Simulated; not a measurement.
# C_O in CaO (Fm-3m), charge 0

Aim: the structure, spin and electronic states of C_O in CaO (Fm-3m) with charge 0. The model is a cell of 54 host atoms with 1 O taken out and 1 C put in.

Method: plane-wave PAW DFT, r2SCAN; relaxation and single points of a defect supercell.

## 1. Set-up

The cell holds 54 atoms: 27 Ca, 26 O and 1 C. Cell: a = 10.173 Å, b = 10.173 Å, c = 10.173 Å, α = 60.0°, β = 60.0°, γ = 60.0°. It derives from CaO (space group Fm-3m). Nearest the centre at fractional (0.500, 0.500, 0.500): C28 at 0.00 Å, Ca47 at 2.40 Å, Ca51 at 2.40 Å, Ca35 at 2.40 Å, Ca33 at 2.40 Å, Ca45 at 2.40 Å, Ca29 at 2.40 Å, O24 at 3.39 Å.

Coordinates:

```xyz
54
Lattice="0.0000 7.1931 7.1931 7.1931 0.0000 7.1931 7.1931 7.1931 0.0000" Properties=species:S:1:pos:R:3 pbc="T T T"
Ca    0.0000    0.0000    0.0000
O     2.3977    2.3977    2.3977
Ca    2.3977    2.3977    0.0000
O     4.7954    4.7954    2.3977
Ca    4.7954    4.7954    0.0000
O     7.1931    7.1931    2.3977
Ca    2.3977    0.0000    2.3977
O     4.7954    2.3977    4.7954
Ca    4.7954    2.3977    2.3977
O     7.1931    4.7954    4.7954
Ca    7.1931    4.7954    2.3977
O     9.5908    7.1931    4.7954
Ca    4.7954    0.0000    4.7954
O     7.1931    2.3977    7.1931
Ca    7.1931    2.3977    4.7954
O     9.5908    4.7954    7.1931
Ca    9.5908    4.7954    4.7954
O    11.9885    7.1931    7.1931
Ca    0.0000    2.3977    2.3977
O     2.3977    4.7954    4.7954
Ca    2.3977    4.7954    2.3977
O     4.7954    7.1931    4.7954
Ca    4.7954    7.1931    2.3977
O     7.1931    9.5908    4.7954
Ca    2.3977    2.3977    4.7954
O     4.7954    4.7954    7.1931
Ca    4.7954    4.7954    4.7954
C     7.1931    7.1931    7.1931
Ca    7.1931    7.1931    4.7954
O     9.5908    9.5908    7.1931
Ca    4.7954    2.3977    7.1931
O     7.1931    4.7954    9.5908
Ca    7.1931    4.7954    7.1931
O     9.5908    7.1931    9.5908
Ca    9.5908    7.1931    7.1931
O    11.9885    9.5908    9.5908
Ca    0.0000    4.7954    4.7954
O     2.3977    7.1931    7.1931
Ca    2.3977    7.1931    4.7954
O     4.7954    9.5908    7.1931
Ca    4.7954    9.5908    4.7954
O     7.1931   11.9885    7.1931
Ca    2.3977    4.7954    7.1931
O     4.7954    7.1931    9.5908
Ca    4.7954    7.1931    7.1931
O     7.1931    9.5908    9.5908
Ca    7.1931    9.5908    7.1931
O     9.5908   11.9885    9.5908
Ca    4.7954    4.7954    9.5908
O     7.1931    7.1931   11.9885
Ca    7.1931    7.1931    9.5908
O     9.5908    9.5908   11.9885
Ca    9.5908    9.5908    9.5908
O    11.9885   11.9885   11.9885
```

Screening for the image-charge correction: ε∞ = 3.85, ε0 = 16.67, computed on the host (DFPT, PBEsol, on the r2SCAN cell), and a cell off the functional's own equilibrium shifts the ionic part.

The cell's shortest repeat is 10.2 Å.

Spin is on, and the cell's moment is fixed at 2 μB.

## 2. Relaxation, r2SCAN

Each atom starts 0.05 Å or so off its site in a random direction: a symmetric start keeps its symmetry, and would miss off-centre moves and Jahn–Teller distortions. Forces are taken at one point at (¼, ¼, ¼). The moment is locked at 2 μB to get this spin state; other moments, where tried, are runs of their own.

File q0_M2.relax/input.yaml:

```yaml
crystal:
  lattice:
    - [0.0, 2.39769239, 2.39769239]
    - [2.39769239, 0.0, 2.39769239]
    - [2.39769239, 2.39769239, 0.0]
  atoms:
    - { symbol: Ca, position: [0.0, 0.0, 0.0] }
    - { symbol: O, position: [0.5, 0.5, 0.5] }
  supercell: [3, 3, 3]
  defects: [{ substitution: { at: 27, symbol: C } }]
basis:
  ecutwfc: 500
  xc_grid: 2
hamiltonian:
  xc: r2scan
  pseudopotentials: { kind: paw, paw: { folder: soft_1 } }
kpoints:
  mp_grid: { grid: [1, 1, 1], shift: [0.25, 0.25, 0.25] }
magnetization:
  spin_polarized: true
  initial_magnetization: 2
  spin_locking: { lock_magnetization: hard }
scf:
  occupations: { method: fixed }
  max_iter: 100
output:
  forces: true
  charged_corrections: { epsilon: 3.85, static_epsilon: 16.67 }
relax:
  f_tol: 0.02
  max_steps: 80
  random_displacement: { amplitude: 0.05, seed: 4489 }
checkpoint:
  write: "../q0_M2.relax.run"
  compress: false
  write_wavefunctions: true
  write_every: 100000
```

Command:

```sh
> dft run input.yaml --threads 4 --pin off --max-ram 15073MiB --backend cpu --events-out ev --progress --plain --runs-dir out
```

Numbers of over 12 decimals in the logs are rounded to 6 here.

The program printed:

```text
[... repeated set-up lines and file paths are left out, and long positions are rounded to six places ...]
Warning: This run holds its total moment fixed (magnetization.spin_locking.lock_magnetization: hard) and mixes its density by anderson or broyden (scf.mixing.algorithm, typed or taken by auto). [...]
Engine: dft, aarch64-unknown-linux-gnu
Pseudopotentials: kind: paw
Pseudopotential: Ca, paw, valence charge 10, recommended cutoff 500 eV (meta_gga), soft_1/Ca.paw
Pseudopotential: O, paw, valence charge 6, recommended cutoff 500 eV (meta_gga), soft_1/O.paw
Pseudopotential: C, paw, valence charge 4, recommended cutoff 500 eV (meta_gga), soft_1/C.paw
Functional definition: r2SCAN
  parameter k0 = 0.174
  parameter k1 = 0.065
  parameter a1 = 4.9479
  exchange = r2scan_x(k0 = k0, k1 = k1, a1 = a1)
  correlation = r2scan_c
Crystal: 54 atoms, lattice volume = 744.345 Å³
Basis set: ecut = 500 eV, 18883 PW (Γ), exchange–correlation on 150×150×150 points (8 copies of the dense FFT grid, shifted against one another)
Bands: 270, of which v1, the nominal top of the filled ones, is band 215 counted from 1 (214 counted from 0)
Symmetry: 1 space group operations
k-points: 1
Non-local potential: Ca, projectors of the file, l = 0: 3, l = 1: 2, l = 2: 2
Non-local potential: O, projectors of the file, l = 0: 2, l = 1: 2, l = 2: 1
Non-local potential: C, projectors of the file, l = 0: 2, l = 1: 2, l = 2: 1
PAW form: soft (Blöchl's): semilocal exchange-correlation on the pseudo side does not see the compensation charge
PAW frozen core: Ca, regenerated for the run's functional (the file was generated under x = pbe(κ = 0.804, μ = 0.219515), c = pbe(β = 0.066725))
PAW frozen core: O, regenerated for the run's functional (the file was generated under x = pbe(κ = 0.804, μ = 0.219515), c = pbe(β = 0.066725))
PAW frozen core: C, regenerated for the run's functional (the file was generated under x = pbe(κ = 0.804, μ = 0.219515), c = pbe(β = 0.066725))
PAW one-centre angular grid: Ca, 302 points (default); XC on 160 Gauss nodes
PAW one-centre angular grid: O, 302 points (default); XC on 160 Gauss nodes
PAW one-centre angular grid: C, 302 points (default); XC on 219 of its mesh's 2255 points in the sphere
Initial density: superposition of atomic densities (chi_scale 0.1, normalization cell, long waves kept (reshape's long-wave potential 0.30 eV rms))
Starting moments: Σ|m| = 2 μB on 54 of 54 sites
Initial wavefunctions: pseudopotential atomic-orbital guess
Functional: x = r2scan, c = r2scan; τ floored in thin density (d = 2e-4 eV/Å³)
SCF iter   1: F=—  HF=-64328.238481 eV  |F-HF|=—  |Δ(HF+E_count)|=         —  Δρ=5.40e-2 (↑4.91e-2 ↓5.40e-2)  dr2=1.10e2  dr2_τ=6.55e-1  dr2_m=1.05e-1  M=2.000 μB ∫|m|=2.074 μB  β_m=1.20  ethr=3.10e-3  ⟨swp⟩=8.0  Hψ=2266  notcnv=0  defer=108
preconditioner: auto → Resta (q_TF=auto, 2.490 Å⁻¹)  ε∞=3.1  [insulator: Δε(μ)=0.185 eV  Ē_g=18.216 eV  n_scr=180 (ndim 8)  ℏωp=26.4 eV  f_vac=0.000  ε∞_Penn≈3.1]
spin=Collinear: Resta preconditioning applied to the charge; magnetization (m = ρ↑ − ρ↓) channel mixes plain (no charge-response kernel on spin).
SCF iter   2: F=—  HF=-64313.001994 eV  |F-HF|=—  |Δ(HF+E_count)|=    1.52e1  Δρ=2.19e-2 (↑2.05e-2 ↓2.19e-2)  dr2=1.11e1  dr2_τ=5.26e-1  dr2_m=6.95e-1  M=2.000 μB ∫|m|=2.475 μB  β_m=1.20  ethr=3.10e-3  ⟨swp⟩=5.0  Hψ=1198  notcnv=0  defer=105  κ⁻¹=1.0e0(r=1)
SCF iter   3: F=—  HF=-64314.287093 eV  |F-HF|=—  |Δ(HF+E_count)|=    1.29e0  Δρ=1.34e-2 (↑1.30e-2 ↓1.34e-2)  dr2=5.57e0  dr2_τ=5.63e-2  dr2_m=1.03e-2  M=2.000 μB ∫|m|=2.342 μB  β_m=1.20  ethr=2.59e-3  ⟨swp⟩=2.5  Hψ=750  notcnv=0  defer=104  κ⁻¹=2.8e-2(r=2)
SCF iter   4: F=—  HF=-64315.289139 eV  |F-HF|=—  |Δ(HF+E_count)|=    1.00e0  Δρ=7.71e-3 (↑7.71e-3 ↓7.50e-3)  dr2=1.73e0  dr2_τ=2.16e-2  dr2_m=9.16e-3  M=2.000 μB ∫|m|=2.179 μB  β_m=1.20  ethr=1.30e-3  ⟨swp⟩=3.5  Hψ=804  notcnv=0  defer=104  κ⁻¹=8.8e-3(r=3)
SCF iter   5: F=—  HF=-64315.843006 eV  |F-HF|=—  |Δ(HF+E_count)|=   5.54e-1  Δρ=3.39e-3 (↑3.18e-3 ↓3.39e-3)  dr2=1.90e-1  dr2_τ=4.61e-3  dr2_m=3.32e-3  M=2.000 μB ∫|m|=2.133 μB  β_m=1.20  ethr=4.02e-4  ⟨swp⟩=2.5  Hψ=878  notcnv=0  defer=105  κ⁻¹=1.0e-3(r=4)
SCF iter   6: F=—  HF=-64315.892252 eV  |F-HF|=—  |Δ(HF+E_count)|=   4.92e-2  Δρ=1.77e-3 (↑1.76e-3 ↓1.77e-3)  dr2=5.29e-2  dr2_τ=1.34e-3  dr2_m=3.77e-4  M=2.000 μB ∫|m|=2.130 μB  β_m=1.20  ethr=4.43e-5  ⟨swp⟩=3.0  Hψ=677  notcnv=0  defer=106  κ⁻¹=3.3e-4(r=5)
SCF iter   7: F=—  HF=-64315.907421 eV  |F-HF|=—  |Δ(HF+E_count)|=   1.52e-2  Δρ=5.61e-4 (↑4.68e-4 ↓5.61e-4)  dr2=5.22e-3  dr2_τ=1.51e-4  dr2_m=2.21e-4  M=2.000 μB ∫|m|=2.124 μB  β_m=1.20  ethr=1.23e-5  ⟨swp⟩=2.0  Hψ=674  notcnv=0  defer=106  κ⁻¹=4.3e-5(r=6)
SCF iter   8: F=—  HF=-64315.912127 eV  |F-HF|=—  |Δ(HF+E_count)|=   4.71e-3  Δρ=2.46e-4 (↑2.19e-4 ↓2.46e-4)  dr2=8.58e-4  dr2_τ=3.26e-5  dr2_m=2.24e-5  M=2.000 μB ∫|m|=2.119 μB  β_m=1.20  ethr=1.21e-6  ⟨swp⟩=3.0  Hψ=658  notcnv=0  defer=106  κ⁻¹=8.8e-6(r=7)
SCF iter   9: F=—  HF=-64315.912976 eV  |F-HF|=—  |Δ(HF+E_count)|=   8.49e-4  Δρ=1.44e-4 (↑1.33e-4 ↓1.44e-4)  dr2=2.37e-4  dr2_τ=1.10e-5  dr2_m=3.31e-6  M=2.000 μB ∫|m|=2.120 μB  β_m=1.20  ethr=1.99e-7  ⟨swp⟩=3.0  Hψ=608  notcnv=0  defer=106  κ⁻¹=1.3e-6(r=8)
SCF iter  10: F=—  HF=-64315.913202 eV  |F-HF|=—  |Δ(HF+E_count)|=   2.26e-4  Δρ=9.28e-5 (↑7.47e-5 ↓9.28e-5)  dr2=1.01e-4  dr2_τ=2.95e-6  dr2_m=1.70e-6  M=2.000 μB ∫|m|=2.120 μB  β_m=1.20  ethr=5.50e-8  ⟨swp⟩=2.5  Hψ=604  notcnv=0  defer=106  κ⁻¹=4.0e-6(r=8)
SCF iter  11: F=—  HF=-64315.913279 eV  |F-HF|=—  |Δ(HF+E_count)|=   7.69e-5  Δρ=5.31e-5 (↑3.27e-5 ↓5.31e-5)  dr2=4.30e-5  dr2_τ=9.34e-8  dr2_m=9.07e-7  M=2.000 μB ∫|m|=2.120 μB  β_m=1.20  ethr=2.35e-8  ⟨swp⟩=3.0  Hψ=865  notcnv=0  defer=106  κ⁻¹=1.6e-6(r=8)
SCF iter  12: F=—  HF=-64315.913287 eV  |F-HF|=—  |Δ(HF+E_count)|=   8.52e-6  Δρ=4.74e-5 (↑2.88e-5 ↓4.74e-5)  dr2=3.44e-5  dr2_τ=9.46e-8  dr2_m=6.50e-7  M=2.000 μB ∫|m|=2.120 μB  β_m=1.20  ethr=9.99e-9  ⟨swp⟩=3.0  Hψ=769  notcnv=0  defer=106  κ⁻¹=3.9e-7(r=8)
SCF iter  13: F=—  HF=-64315.913309 eV  |F-HF|=—  |Δ(HF+E_count)|=   2.19e-5  Δρ=3.02e-5 (↑2.02e-5 ↓3.02e-5)  dr2=1.45e-5  dr2_τ=5.80e-8  dr2_m=2.97e-7  M=2.000 μB ∫|m|=2.120 μB  β_m=1.20  ethr=8.00e-9  ⟨swp⟩=3.0  Hψ=1017  notcnv=0  defer=106  κ⁻¹=3.3e-6(r=8)
SCF iter  14: F=-64315.913320 eV  HF=-64315.913317 eV  |F-HF|=2.82e-6  |Δ(HF+E_count)|=   7.92e-6  Δρ=1.63e-5 (↑1.30e-5 ↓1.63e-5)  dr2=3.62e-6  dr2_τ=4.95e-8  dr2_m=6.60e-8  M=2.000 μB ∫|m|=2.120 μB  ethr=2.33e-9  ⟨swp⟩=5.0  Hψ=1651  notcnv=0
SCF 1 converged in 14 iterations: F = -64315.913320 eV  dr2 = 3.62e-6
[...]
SCF iter   2: F=—  HF=-64316.680113 eV  |F-HF|=—  |Δ(HF+E_count)|=   1.66e-3  Δρ=1.30e-4 (↑1.21e-4 ↓1.30e-4)  dr2=3.21e-4  dr2_τ=7.23e-6  dr2_m=2.02e-6  M=2.000 μB ∫|m|=2.121 μB  β_m=1.20  ethr=1.65e-7  ⟨swp⟩=2.0  Hψ=1010  notcnv=0  defer=106  κ⁻¹=1.0e0(r=1)
SCF iter   3: F=—  HF=-64316.680097 eV  |F-HF|=—  |Δ(HF+E_count)|=   1.55e-5  Δρ=8.51e-5 (↑7.16e-5 ↓8.51e-5)  dr2=1.25e-4  dr2_τ=2.27e-6  dr2_m=1.35e-6  M=2.000 μB ∫|m|=2.121 μB  β_m=1.20  ethr=7.46e-8  ⟨swp⟩=2.0  Hψ=607  notcnv=0  defer=103  κ⁻¹=2.2e-2(r=2)
SCF iter   4: F=—  HF=-64316.680108 eV  |F-HF|=—  |Δ(HF+E_count)|=   1.06e-5  Δρ=5.81e-5 (↑3.96e-5 ↓5.81e-5)  dr2=5.39e-5  dr2_τ=3.06e-7  dr2_m=7.91e-7  M=2.000 μB ∫|m|=2.121 μB  β_m=1.20  ethr=2.90e-8  ⟨swp⟩=3.0  Hψ=773  notcnv=0  defer=96  κ⁻¹=6.2e-4(r=3)
SCF iter   5: F=—  HF=-64316.681603 eV  |F-HF|=—  |Δ(HF+E_count)|=   1.50e-3  Δρ=4.45e-5 (↑2.91e-5 ↓4.45e-5)  dr2=3.32e-5  dr2_τ=6.52e-8  dr2_m=4.49e-7  M=2.000 μB ∫|m|=2.121 μB  β_m=1.20  ethr=1.25e-8  ⟨swp⟩=3.0  Hψ=774  notcnv=0  defer=96  κ⁻¹=2.1e-4(r=4)
SCF iter   6: F=—  HF=-64316.681614 eV  |F-HF|=—  |Δ(HF+E_count)|=   1.03e-5  Δρ=2.59e-5 (↑1.85e-5 ↓2.59e-5)  dr2=1.28e-5  dr2_τ=6.10e-8  dr2_m=1.61e-7  M=2.000 μB ∫|m|=2.121 μB  β_m=1.20  ethr=7.71e-9  ⟨swp⟩=3.0  Hψ=919  notcnv=0  defer=96  κ⁻¹=7.5e-5(r=5)
SCF iter   7: F=—  HF=-64316.681616 eV  |F-HF|=—  |Δ(HF+E_count)|=   2.07e-6  Δρ=1.18e-5 (↑9.63e-6 ↓1.18e-5)  dr2=3.22e-6  dr2_τ=3.48e-8  dr2_m=4.57e-8  M=2.000 μB ∫|m|=2.121 μB  β_m=1.20  ethr=2.98e-9  ⟨swp⟩=3.0  Hψ=997  notcnv=0  defer=96  κ⁻¹=5.7e-5(r=6)
SCF iter   8: F=—  HF=-64316.681616 eV  |F-HF|=—  |Δ(HF+E_count)|=   3.88e-7  Δρ=4.34e-6 (↑4.15e-6 ↓4.34e-6)  dr2=4.08e-7  dr2_τ=9.43e-9  dr2_m=6.35e-9  M=2.000 μB ∫|m|=2.121 μB  β_m=1.20  ethr=7.48e-10  ⟨swp⟩=3.0  Hψ=996  notcnv=0  defer=96  κ⁻¹=5.2e-5(r=7)
SCF iter   9: F=—  HF=-64316.681616 eV  |F-HF|=—  |Δ(HF+E_count)|=   1.01e-7  Δρ=2.98e-6 (↑2.97e-6 ↓2.98e-6)  dr2=1.09e-7  dr2_τ=3.85e-9  dr2_m=8.09e-10  M=2.000 μB ∫|m|=2.121 μB  β_m=1.20  ethr=9.48e-11  ⟨swp⟩=2.5  Hψ=771  notcnv=0  defer=96  κ⁻¹=1.4e-5(r=8)
SCF iter  10: F=-64316.681616 eV  HF=-64316.681616 eV  |F-HF|=7.09e-9  |Δ(HF+E_count)|=   4.64e-8  Δρ=1.15e-6 (↑1.09e-6 ↓1.15e-6)  dr2=1.43e-8  dr2_τ=5.44e-10  dr2_m=3.89e-10  M=2.000 μB ∫|m|=2.121 μB  ethr=2.33e-11  ⟨swp⟩=4.0  Hψ=1256  notcnv=0
SCF 5 converged in 10 iterations: F = -64316.681616 eV  dr2 = 1.43e-8
relax step   5: F+E_penalty+E_count = -64316.68161640 eV  Δ(F+E_penalty+E_count) = -1.562e-3 eV  max|allowed force component| = 1.928e-2 eV/Å  Δτ_max = 0.0051 Å  (10 SCF iters, accepted)
NSCF: frozen V_eff on 1 k-points
the band table was solved once a step of the walk had ended and its energy, with any forces and stress, was formed, with the checks that follow a solve (2459 applications of the Hamiltonian). They found nothing against the state; [...]
iter 1 solved again at ethr=3.35e-12 eV; its pass at ethr=3.10e-3 eV (dr2=1.44e-8 eV) is discarded
SCF iter   1: F=—  HF=-64316.681616 eV  |F-HF|=—  |Δ(HF+E_count)|=         —  Δρ=1.16e-6 (↑1.09e-6 ↓1.16e-6)  dr2=1.43e-8  dr2_τ=5.45e-10  dr2_m=3.88e-10  M=2.000 μB ∫|m|=2.121 μB  β_m=1.20  ethr=3.35e-12  ⟨swp⟩=2.5  Hψ=1727  notcnv=0
SCF iter   2: F=-64316.681616 eV  HF=-64316.681616 eV  |F-HF|=5.76e-9  |Δ(HF+E_count)|=   3.76e-9  Δρ=8.84e-7 (↑7.95e-7 ↓8.84e-7)  dr2=8.39e-9  dr2_τ=2.70e-10  dr2_m=1.09e-10  M=2.000 μB ∫|m|=2.121 μB  ethr=3.34e-12  ⟨swp⟩=3.0  Hψ=1060  notcnv=0
SCF 6 converged in 2 iterations: F = -64316.681616 eV  dr2 = 8.39e-9
NSCF: frozen V_eff on 1 k-points
the band table was solved once a step of the walk had ended and its energy, with any forces and stress, was formed, with the checks that follow a solve (1738 applications of the Hamiltonian). They found nothing against the state; [...]
SCF converged after 2 iterations
Stability not checked: this state was not tested for a lower state beside it, because the mixer in use, unlike msr1, does not test its closes by its own steps (another_mixer; see scf.mixing.algorithm and scf.lower_state_search)
Magnetization: 2.0000 μB (216.0000 up, 214.0000 down)
Absolute magnetization: 2.1262 μB (∫|ρ↑−ρ↓|, with the PAW one-centre terms)
Spin contamination: 0.0114 ħ² per cell (⟨S²⟩ above its minimum at these occupations)
Per-site moments (μB) at R_I (Å): [(0.000960831, 0.982671), (-0.000105144, 0.987147), (-6.704019498147744e-6, 0.987147), [... 51 left out ...]
Free energy (F): -64316.681616 eV
Harris-Foulkes:  -64316.681616 eV  (|F-HF|=5.76e-9)
Internal energy: -64316.681616 eV  (E = F + TS)
E sigma→0 (E₀):  -64316.681616 eV
Fermi energy:    9.188873 (↑ 8.662181, ↓ 9.188873) eV
--- Per-component energies (eV) ---
  E_band       = -3024.138413
  E_kinetic    = 11442.615350
  E_local      = -23865.366368  (includes V_loc(G=0)·N_el)
  E_nonlocal   = 3789.466723
  E_hartree    = 7926.668935
  E_xc         = -5380.126125
  E_vxc        = -7656.552400  (∫ρ·V_xc dr)
  E_paw        = -27904.414850  (= ΣΔE_a)
  E_vpaw       = -3056.501235  (= ΣTr[D̂ρ^β])
  E_aug_tail   = 0.006960  (compensation charges beyond the density's cutoff)
  E_vtau       = 468.854765  (kinetic-family band-sum trace: ∫τ·v_τ [+ j·A + Jᵃ·Aᵃ] dr)
  E_ewald      = -30318.719027
  E_core_change = -6.813213  (= ΣΔE_core)
  E_smearing   = -0.000000  (= −TS)
  E_closure    = -0.000000  (closes the sum)
  Σ components = -64316.681616   (vs F -64316.681616, Δ=0.00e0)
--- Forces (eV/Å), atoms counted from 1 ---
  atom   1  Ca     0.00633100     0.00245031     0.00790429
  atom   2  O     -0.01049241     0.00475030     0.00510047
  [... 25 atoms left out ...]
  atom  28  C      0.00248139    -0.00233423    -0.00499791
  atom  29  Ca    -0.00284560     0.00202241    -0.00130055
  [... 3 atoms left out ...]
  atom  33  Ca    -0.00393024     0.01209101     0.00948849
  [... 1 atom left out ...]
  atom  35  Ca    -0.01257574     0.01115100    -0.00523560
  [... 4 atoms left out ...]
  atom  40  O      0.00076526     0.01306720     0.00627660
  [... 3 atoms left out ...]
  atom  44  O     -0.00358135     0.01547741    -0.00493678
  atom  45  Ca     0.00462318    -0.01605876     0.00583893
  atom  46  O      0.00211735     0.00259372     0.00037915
  atom  47  Ca    -0.00362497    -0.00798060    -0.00001111
  [... 3 atoms left out ...]
  atom  51  Ca     0.00033219    -0.00057051     0.00713016
  [... 3 atoms left out ...]
  max |Σ_I F_I| component: 5.05e-2 eV/Å
--- Band table (eV) ---
  k-point 0 ↑: bands = ["-31.5728", "-31.5335", "-31.5206", "-31.5193", [... 262 left out ...] "15.8822", "15.8949", "15.8965", "15.9350"]
  k-point 0 ↓: bands = ["-31.5714", "-31.5327", "-31.5205", "-31.5192", [... 262 left out ...] "15.8941", "15.9136", "15.9152", "15.9426"]
--- Relaxed structure (5 steps of the walk, 5 accepted, 0 SCFs on fresh bases) ---
  F+E_penalty+E_count = -64316.68161640 eV   max|allowed force component| = 1.928e-2 eV/Å
  atoms:
    - { symbol: Ca, position: [0.000370, -0.000450, 0.000159] }
    - { symbol: O, position: [0.166731, 0.166277, 0.166987] }
    [... 25 atoms left out ...]
    - { symbol: C, position: [0.500535, 0.499660, 0.500135] }
    - { symbol: Ca, position: [0.328391, 0.327756, 0.669951] }
    [... 3 atoms left out ...]
    - { symbol: Ca, position: [0.328179, 0.669548, 0.327779] }
    [... 1 atom left out ...]
    - { symbol: Ca, position: [0.330382, 0.671997, 0.672406] }
    [... 4 atoms left out ...]
    - { symbol: O, position: [0.833743, 0.166161, 0.500143] }
    [... 3 atoms left out ...]
    - { symbol: O, position: [0.833836, 0.499848, 0.166462] }
    - { symbol: Ca, position: [0.670412, 0.327335, 0.328011] }
    - { symbol: O, position: [0.837108, 0.499613, 0.500224] }
    - { symbol: Ca, position: [0.672483, 0.329775, 0.672717] }
    [... 3 atoms left out ...]
    - { symbol: Ca, position: [0.672377, 0.671627, 0.330425] }
    [... 3 atoms left out ...]
```

Wall time 3.9 min (4 threads of Arm Neoverse V1, shared host); peak memory 3.2 GiB; 15 min of CPU time.

The steps of the relaxation:

| step | energy less that of the first step (eV) | largest force component (eV/Å) |
| --- | --- | --- |
| 1 | 0.0000 | 1.4470 |
| 2 | -0.2563 | 1.1560 |
| 3 | -0.7572 | 0.1006 |
| 4 | -0.7667 | 0.0348 |
| 5 | -0.7683 | 0.0193 |

The atoms that moved most (Å, from the sites as typed, ahead of the random displacement, the mean shift of all atoms taken out):

| atom | dx | dy | dz | length |
| --- | --- | --- | --- | --- |
| Ca33 | -0.018 | -0.081 | -0.017 | 0.085 |
| Ca47 | 0.019 | 0.081 | 0.016 | 0.085 |
| Ca35 | 0.081 | 0.016 | 0.017 | 0.084 |
| Ca45 | -0.080 | -0.016 | -0.017 | 0.083 |
| Ca51 | 0.016 | 0.016 | 0.076 | 0.080 |
| Ca29 | -0.015 | -0.016 | -0.076 | 0.079 |
| O26 | -0.027 | -0.028 | 0.001 | 0.039 |
| O30 | 0.027 | 0.028 | -0.002 | 0.039 |

The largest force component ends at 0.0193 eV/Å, within the tolerance of 0.02 eV/Å. The energy fell by 0.77 eV, counted from the randomly displaced start.

Neighbours of C28 at the end:

| atom | distance (Å) |
| --- | --- |
| Ca51 | 2.473 |
| Ca29 | 2.475 |
| Ca45 | 2.478 |
| Ca47 | 2.478 |
| Ca35 | 2.479 |
| Ca33 | 2.480 |
| O16 | 3.391 |
| O40 | 3.391 |
| O44 | 3.392 |
| O32 | 3.394 |
| O24 | 3.394 |
| O12 | 3.394 |
| O22 | 3.424 |
| O46 | 3.424 |
| O34 | 3.424 |
| O10 | 3.424 |

(Part 1 of 2 ends here.)

[Logs are printed without paths, hosts, clocks, repeated set-up lines and the standing remarks that a program may print on its own settings, such as how far it seeks lower states.]

[Hosts, paths, dates, database ids (printed as entryN), source tags and the programs' standing remarks are cut or masked in the printed files.]

[A defect's name tells the site on which it was built; relaxed atoms can leave that site.]

[For some hosts the program warned that the k-mesh of the response run may be too coarse for force constants and the static dielectric constant; such warnings are not shown here.]
